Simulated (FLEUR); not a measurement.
## Collinear magnetic orders of BeCo with FLEUR

Wanted: the moments of BeCo and the energy of each order that was tried.

Method: PBE; all-electron FLAPW, Dirac cores, scalar-relativistic bands, in FLEUR MaX-R8.1.

**1. Starting point**

The structure is cubic, space group Pm-3m (No. 221). The conventional cell has a = 2.606 Å, b = 2.606 Å, c = 2.606 Å, α = 90.00°, β = 90.00°, γ = 90.00°. Be has 8 Co at 2.26 Å nearest. Nearest to Co lie 8 Be at 2.26 Å. Farther neighbours are not listed.

Coordinates:

```xyz
2
Lattice="2.6060 0.0000 0.0000 0.0000 2.6060 0.0000 0.0000 0.0000 2.6060" Properties=species:S:1:pos:R:3 pbc="T T T"
Be    0.0000    0.0000    0.0000
Co    1.3030    1.3030    1.3030
```

**2. Run 1 (ferro +)**

The parallel start is the test of whether parallel moments hold.

inpgen writes inp.xml from crystal.txt; cutoffs, mixing, functional, smearing and local orbitals are then set in the file. The k list default-1 (kpts.xml, not shown) is a Γ-centred 10×10×10 mesh; where the ranks do not divide the number of points, some are split in two of half the weight.

inp.xml reads:

```
<?xml version="1.0" encoding="UTF-8" standalone="no"?>
<fleurInput fleurInputVersion="0.39">
   <comment>
      BeCo
   </comment>
   <calculationSetup>
      <cutoffs Kmax="4.0" Gmax="12.0" GmaxXC="12.0" numbands="0"/>
      <scfLoop itmax="90" minDistance="0.00002" maxIterBroyd="15" imix="Anderson" alpha="0.05" precondParam="0.0" spinf="2.0" sdNocoIR="T"/>
      <coreElectrons ctail="T" frcor="F" kcrel="0" coretail_lmax="0"/>
      <xcFunctional name="pbe" relativisticCorrections="F"/>
      <magnetism jspins="2"/>
      <soc l_soc="F" theta="0.0" phi="0.0" spav="F"/>
      <expertModes spex="0" secvar="F"/>
      <geometryOptimization l_f="F" forcealpha="1.0" forcemix="BFGS" epsdisp="0.00001" epsforce="0.00001"/>
      <ldaU l_linMix="F" mixParam="0.05" spinf="1.0"/>
   </calculationSetup>
   <cell>
      <bzIntegration valenceElectrons="19.0" mode="hist" fermiSmearingEnergy="0.00110248">
         <kPointListSelection listName="default-1"/>
         <xi:include xmlns:xi="http://www.w3.org/2001/XInclude" href="kpts.xml"> </xi:include>
      </bzIntegration>
      <xi:include xmlns:xi="http://www.w3.org/2001/XInclude" href="sym.xml"> </xi:include>
      <bulkLattice scale="1.0">
         <bravaisMatrix>
            <row-1>    4.9246262807075993     0.0000000000000000     0.0000000000000000</row-1>
            <row-2>    0.0000000000000000     4.9246262807075993     0.0000000000000000</row-2>
            <row-3>    0.0000000000000000     0.0000000000000000     4.9246262807075993</row-3>
         </bravaisMatrix>
      </bulkLattice>
   </cell>
   <atomSpecies>
      <species name="Beryllium (Be)" element="Be" atomicNumber="4">
         <mtSphere radius="1.5" gridPoints="497" logIncrement="0.02"/>
         <atomicCutoffs lmax="6" lnonsphr="4"/>
         <electronConfig flipSpins="F">
            <coreConfig>(1s1/2)</coreConfig>
            <valenceConfig>(2s1/2)</valenceConfig>
         </electronConfig>
         <energyParameters s="2" p="2" d="3" f="4"/>
      </species>
      <species name="Cobalt (Co2.001" element="Co" atomicNumber="27">
         <mtSphere radius="2.4" gridPoints="793" logIncrement="0.015"/>
         <atomicCutoffs lmax="10" lnonsphr="8"/>
         <electronConfig flipSpins="F">
            <coreConfig>(1s1/2) (2s1/2) (2p1/2) (2p3/2)</coreConfig>
            <valenceConfig>(3s1/2) (3p1/2) (3p3/2) (4s1/2) (3d3/2) (3d5/2)</valenceConfig>
            <stateOccupation state="(3d3/2)" spinUp="1.5005" spinDown="1.2995"/>
            <stateOccupation state="(3d5/2)" spinUp="3.0" spinDown="1.2"/>
         </electronConfig>
         <energyParameters s="4" p="4" d="3" f="4"/>
         <lo type="SCLO" l="0" n="3" eDeriv="0"/>
         <lo type="SCLO" l="1" n="3" eDeriv="0"/>
      </species>
   </atomSpecies>
   <atomGroups>
      <atomGroup species="Beryllium (Be)">
         <relPos label="                   1">.0000000000 .0000000000 .0000000000</relPos>
         <force calculate="T" relaxXYZ="TTT"/>
      </atomGroup>
      <atomGroup species="Cobalt (Co2.001">
         <relPos label="                   2">1.000/2.000 1.000/2.000 1.000/2.000</relPos>
         <force calculate="T" relaxXYZ="TTT"/>
      </atomGroup>
   </atomGroups>
   <output dos="F" band="F" slice="F">
      <bandDOS minEnergy="-.5*Htr" maxEnergy="0.5*Htr" sigma="0.015" storeEVData="T"/>
      <plotting iplot="0" polar="F">
         <plot TwoD="T" vec1="  1.0  0.0  0.0" vec2="  0.0  1.0  0.0" vec3="  0.0  0.0  1.0" zero="  0.0  0.0  0.0" file="plot"/>
      </plotting>
      <moessbauerParams electricFieldGradient="F" isomerShift="F" coreHyperfine="F" valenceHyperfine="F"/>
   </output>
</fleurInput>
```

crystal.txt reads:

```
BeCo
&input film=F cartesian=F /
2.60600000000  0.00000000000  0.00000000000
0.00000000000  2.60600000000  0.00000000000
0.00000000000  0.00000000000  2.60600000000
1.8897261246
1.0 1.0 1.0

2
4 0.00000000000  0.00000000000  0.00000000000
27 0.50000000000  0.50000000000  0.50000000000 : 2.001

&kpt div1=10 div2=10 div3=10 gamma=T /
```

Launch:

```console
OMP_NUM_THREADS=1 inpgen -f crystal.txt > inpgen.log  # inp.xml is then edited as shown
OMP_NUM_THREADS=1 mpirun -n 4 fleur_MPI > fleur.log
```

The program printed:

```text
Welcome to FLEUR        (www.flapw.de)
      MaX-Release 8.1          (www.max-centre.eu)

 ========== k-point set info ==========
 Selected k-point list: default-1
 k-point list type: mesh
 10 x 10 x 10
 Number of k points: 56

 ------------Calculation Setup---------------------------
 Number of MPI-tasks      :            4
 Number of PE/node        :            4
 Number of OMP-threads    :            1
 k-points in parallel     :            4
 pe's per k-point         :            1
 No of k-point loops      :           14
 Eigenvalue solver        :       lapack
 Number of basis functions:          152
 Approximate size of matrices (H+S) per k-point:         0.000 GB
 --------------------------------------------------------
Nuclear radius smaller than smallest radial mesh point for atom type 1 -- skipping its core isomer shift
 Iteration:     1   Distance:      24.48923757 me/bohr^3
Nuclear radius smaller than smallest radial mesh point for atom type 1 -- skipping its core isomer shift
 Iteration:     2   Distance:      24.39063641 me/bohr^3
Nuclear radius smaller than smallest radial mesh point for atom type 1 -- skipping its core isomer shift
 Iteration:     3   Distance:      22.36316707 me/bohr^3
Nuclear radius smaller than smallest radial mesh point for atom type 1 -- skipping its core isomer shift
 Iteration:     4   Distance:      11.24554762 me/bohr^3
Nuclear radius smaller than smallest radial mesh point for atom type 1 -- skipping its core isomer shift
 Iteration:     5   Distance:       6.80749162 me/bohr^3
Nuclear radius smaller than smallest radial mesh point for atom type 1 -- skipping its core isomer shift
 Iteration:     6   Distance:       9.95521734 me/bohr^3
Nuclear radius smaller than smallest radial mesh point for atom type 1 -- skipping its core isomer shift
 Iteration:     7   Distance:       1.32737003 me/bohr^3
Nuclear radius smaller than smallest radial mesh point for atom type 1 -- skipping its core isomer shift
 Iteration:     8   Distance:       1.77657766 me/bohr^3
Nuclear radius smaller than smallest radial mesh point for atom type 1 -- skipping its core isomer shift
 Iteration:     9   Distance:       0.68381896 me/bohr^3
Nuclear radius smaller than smallest radial mesh point for atom type 1 -- skipping its core isomer shift
 Iteration:    10   Distance:       0.35036169 me/bohr^3
Nuclear radius smaller than smallest radial mesh point for atom type 1 -- skipping its core isomer shift
 Iteration:    11   Distance:       0.33969043 me/bohr^3
Nuclear radius smaller than smallest radial mesh point for atom type 1 -- skipping its core isomer shift
 Iteration:    12   Distance:       0.12533077 me/bohr^3
Nuclear radius smaller than smallest radial mesh point for atom type 1 -- skipping its core isomer shift
 Iteration:    13   Distance:       0.11826087 me/bohr^3
Nuclear radius smaller than smallest radial mesh point for atom type 1 -- skipping its core isomer shift
 Iteration:    14   Distance:       0.07785913 me/bohr^3
Nuclear radius smaller than smallest radial mesh point for atom type 1 -- skipping its core isomer shift
 Iteration:    15   Distance:       0.07894994 me/bohr^3
Nuclear radius smaller than smallest radial mesh point for atom type 1 -- skipping its core isomer shift
 Iteration:    16   Distance:       0.07760868 me/bohr^3
Nuclear radius smaller than smallest radial mesh point for atom type 1 -- skipping its core isomer shift
 Iteration:    17   Distance:       0.05634844 me/bohr^3
Nuclear radius smaller than smallest radial mesh point for atom type 1 -- skipping its core isomer shift
 Iteration:    18   Distance:       0.01468628 me/bohr^3
Nuclear radius smaller than smallest radial mesh point for atom type 1 -- skipping its core isomer shift
 Iteration:    19   Distance:       0.02775518 me/bohr^3
Nuclear radius smaller than smallest radial mesh point for atom type 1 -- skipping its core isomer shift
 Iteration:    20   Distance:       0.01082278 me/bohr^3
Nuclear radius smaller than smallest radial mesh point for atom type 1 -- skipping its core isomer shift
 Iteration:    21   Distance:       0.00686864 me/bohr^3
Nuclear radius smaller than smallest radial mesh point for atom type 1 -- skipping its core isomer shift
 Iteration:    22   Distance:       0.00448776 me/bohr^3
Nuclear radius smaller than smallest radial mesh point for atom type 1 -- skipping its core isomer shift
 Iteration:    23   Distance:       0.00113166 me/bohr^3
Nuclear radius smaller than smallest radial mesh point for atom type 1 -- skipping its core isomer shift
 Iteration:    24   Distance:       0.00052332 me/bohr^3
Nuclear radius smaller than smallest radial mesh point for atom type 1 -- skipping its core isomer shift
 Iteration:    25   Distance:       0.00040864 me/bohr^3
Nuclear radius smaller than smallest radial mesh point for atom type 1 -- skipping its core isomer shift
 Iteration:    26   Distance:       0.00002584 me/bohr^3
Nuclear radius smaller than smallest radial mesh point for atom type 1 -- skipping its core isomer shift
 Iteration:    27   Distance:       0.00001113 me/bohr^3

 ********************************************************************
 Run finished successfully
 Stop message:
   all done
 ********************************************************************

--- out.xml (last complete iteration) ---
<iteration numberForCurrentRun="   27" overallNumber="   27">
         <energyParameters units="Htr">
            <atomicEP atomType="1" spin="1" branch="2s" branchLowest="-3.27" branchHighest="3.78" value="0.0433591065"/>
            <atomicEP atomType="1" spin="1" branch="2p" branchLowest="-9.99" branchHighest="2.70" value="0.1663905966"/>
            <atomicEP atomType="1" spin="1" branch="3d" branchLowest="-9.99" branchHighest="6.16" value="0.3576490308"/>
            <atomicEP atomType="1" spin="1" branch="4f" branchLowest="-9.99" branchHighest="9.87" value="0.5174242695"/>
            <atomicEP atomType="2" spin="1" branch="4s" branchLowest="-3.16" branchHighest="1.53" value="0.1624561301"/>
            <atomicEP atomType="2" spin="1" branch="4p" branchLowest="-1.80" branchHighest="2.09" value="0.2967245616"/>
            <atomicEP atomType="2" spin="1" branch="3d" branchLowest="-9.99" branchHighest="0.37" value="0.2647660958"/>
            <atomicEP atomType="2" spin="1" branch="4f" branchLowest="-9.99" branchHighest="3.33" value="0.6120928267"/>
            <loAtomicEP atomType="2" spin="1" branch="3s" branchLowest="-32.43" branchHighest="-3.16" value="-3.1596519582"/>
            <loAtomicEP atomType="2" spin="1" branch="3p" branchLowest="-27.68" branchHighest="-1.80" value="-1.8112114680"/>
            <atomicEP atomType="1" spin="2" branch="2s" branchLowest="-3.27" branchHighest="3.78" value="0.0383052749"/>
            <atomicEP atomType="1" spin="2" branch="2p" branchLowest="-9.99" branchHighest="2.70" value="0.1613323806"/>
            <atomicEP atomType="1" spin="2" branch="3d" branchLowest="-9.99" branchHighest="6.16" value="0.3524925149"/>
            <atomicEP atomType="1" spin="2" branch="4f" branchLowest="-9.99" branchHighest="9.87" value="0.5122665087"/>
            <atomicEP atomType="2" spin="2" branch="4s" branchLowest="-3.14" branchHighest="1.54" value="0.1621362505"/>
            <atomicEP atomType="2" spin="2" branch="4p" branchLowest="-1.78" branchHighest="2.10" value="0.2952018412"/>
            <atomicEP atomType="2" spin="2" branch="3d" branchLowest="-9.99" branchHighest="0.39" value="0.2786275049"/>
            <atomicEP atomType="2" spin="2" branch="4f" branchLowest="-9.99" branchHighest="3.34" value="0.6096883425"/>
            <loAtomicEP atomType="2" spin="2" branch="3s" branchLowest="-32.42" branchHighest="-3.14" value="-3.1397265233"/>
            <loAtomicEP atomType="2" spin="2" branch="3p" branchLowest="-27.67" branchHighest="-1.78" value="-1.7917928825"/>
         </energyParameters>
         <bandgap value="0.0151040790" units="eV"/>
         <sumValenceSingleParticleEnergies value="-14.5261023600" units="Htr"/>
         <FermiEnergy value="0.3218316909" units="Htr"/>
         <valenceDensity>
            <mtCharges spin="1">
               <mtCharge atomType="1" total="0.2464917" s="0.0875770" p="0.1507892" d="0.0072131" f="0.0008140"/>
               <mtCharge atomType="2" total="8.5089002" s="1.2460288" p="3.2871468" d="3.9581763" f="0.0140910"/>
            </mtCharges>
            <mtCharges spin="2">
               <mtCharge atomType="1" total="0.2569380" s="0.0900920" p="0.1588624" d="0.0071178" f="0.0007770"/>
               <mtCharge atomType="2" total="8.0410197" s="1.2455721" p="3.2841289" d="3.4933318" f="0.0145715"/>
            </mtCharges>
            <spinDependentCharge spin="1" total="9.7175489" interstitial="0.9621570" mtSpheres="8.7553918"/>
            <spinDependentCharge spin="2" total="9.2824511" interstitial="0.9844934" mtSpheres="8.2979577"/>
            <totalCharge value="19.0000000000"/>
         </valenceDensity>
         <coreStates atomType="     1" atomicNumber="  4" spin="1" kinEnergy="      6.7142900987" eigValSum="     -3.3081209260" lostElectrons=" 0.002681">
            <state n="1" l="0" j="0.5" energy="-3.3081209260" weight="1.0000000000"/>
         </coreStates>
         <coreStates atomType="     1" atomicNumber="  4" spin="2" kinEnergy="      6.7137715584" eigValSum="     -3.3086188261" lostElectrons=" 0.002687">
            <state n="1" l="0" j="0.5" energy="-3.3086188261" weight="1.0000000000"/>
         </coreStates>
         <coreStates atomType="     2" atomicNumber=" 27" spin="1" kinEnergy="    624.8901424154" eigValSum="   -393.8502311943" lostElectrons=" 0.000000">
            <state n="1" l="0" j="0.5" energy="-278.3737788760" weight="1.0000000000"/>
            <state n="2" l="0" j="0.5" energy="-32.4251015438" weight="1.0000000000"/>
            <state n="2" l="1" j="0.5" energy="-28.0469063249" weight="1.0000000000"/>
            <state n="2" l="1" j="1.5" energy="-27.5022222248" weight="2.0000000000"/>
         </coreStates>
         <coreStates atomType="     2" atomicNumber=" 27" spin="2" kinEnergy="    624.9840206341" eigValSum="   -393.8194844215" lostElectrons=" 0.000000">
            <state n="1" l="0" j="0.5" energy="-278.3737975879" weight="1.0000000000"/>
            <state n="2" l="0" j="0.5" energy="-32.4156831949" weight="1.0000000000"/>
            <state n="2" l="1" j="0.5" energy="-28.0399362737" weight="1.0000000000"/>
            <state n="2" l="1" j="1.5" energy="-27.4950336825" weight="2.0000000000"/>
         </coreStates>
         <allElectronCharges>
            <spinDependentCharge spin="1" total="15.7175489" interstitial="0.9647687" mtSpheres="14.7527802"/>
            <spinDependentCharge spin="2" total="15.2824511" interstitial="0.9871105" mtSpheres="14.2953406"/>
            <totalCharge value="30.9999999922"/>
         </allElectronCharges>
         <magneticMomentsInMTSpheres units="muBohr">
            <globalMagMoment atomType="1" vec="0.00000   0.00000  -0.01044"/>
            <localMagMoment atomType="1" vec="0.00000   0.00000  -0.01044"/>
            <globalMagMoment atomType="2" vec="0.00000   0.00000   0.46788"/>
            <localMagMoment atomType="2" vec="0.00000   0.00000   0.46788"/>
         </magneticMomentsInMTSpheres>
         <moessbauerParams unitsHFF="kG" unitsIS="e/bohr^3" unitsEFG="Htr/bohr^2">
         </moessbauerParams>
         <totalEnergy value="    -1408.2702372360" units="Htr">
            <sumOfEigenvalues value="     -808.8125577278">
               <coreElectrons value="-794.2864553678"/>
               <valenceElectrons value="-14.5261023600"/>
            </sumOfEigenvalues>
            <densityCoulombPotentialIntegral value="-2156.3051899064"/>
            <densityEffectivePotentialIntegral value="-2237.5975639615"/>
            <chargeDenXCDenIntegral value="-62.6374200644"/>
            <FockExchangeEnergyValence value="0.0000000000"/>
            <FockExchangeEnergyCore value="0.0000000000"/>
            <atomTypeDependentContributions atomType="1">
               <electronNucleiInteractionDifferentMTs value="15.7565639639"/>
               <MadelungTerm value="-2.1910251909"/>
            </atomTypeDependentContributions>
            <atomTypeDependentContributions atomType="2">
               <electronNucleiInteractionDifferentMTs value="1671.5755407143"/>
               <MadelungTerm value="-6.7420985831"/>
            </atomTypeDependentContributions>
            <tkbTimesEntropy value="0.0001971164"/>
            <freeEnergy value="-1408.2704343524"/>
            <extrapolationTo0K value="-1408.2703357942"/>
         </totalEnergy>
         <densityConvergence units="me/bohr^3">
            <chargeDensity spin="1" distance="0.0000063234"/>
            <chargeDensity spin="2" distance="0.0000061394"/>
            <overallChargeDensity distance="0.0000056142"/>
            <spinDensity distance="0.0000111282"/>
         </densityConvergence>
      </iteration>
```

It took 12 s on 4 MPI ranks of Intel Xeon 6975P-C (Granite Rapids), shared host; peak memory 0.25 GiB.

Read from the output:

```
free energy                                                       : -38320.9907 eV
program's band gap on this mesh (in a metal only a level spacing) : 0.01510 eV
magnetization                                                     : 0.4351 μB
final state                                                       : ferromagnetic
largest moment                                                    : 0.4679 μB
```

After 27 cycles the largest moment stands at 0.468 μB.

[end of part 1 of 4]

[Logs and program files are shortened in this print: banners, set-up blocks, solver, clock and traceback lines can be left out without a mark of their own.]

[Logs are printed without paths, hosts, clocks, repeated set-up lines and the standing remarks that a program may print on its own settings, such as how far it seeks lower states.]

[Hosts, paths, dates, database ids (printed as entryN), source tags and the programs' standing remarks are cut or masked in the printed files.]

[Where a cell is said to come from a database of computed structures, the database is the Materials Project.]
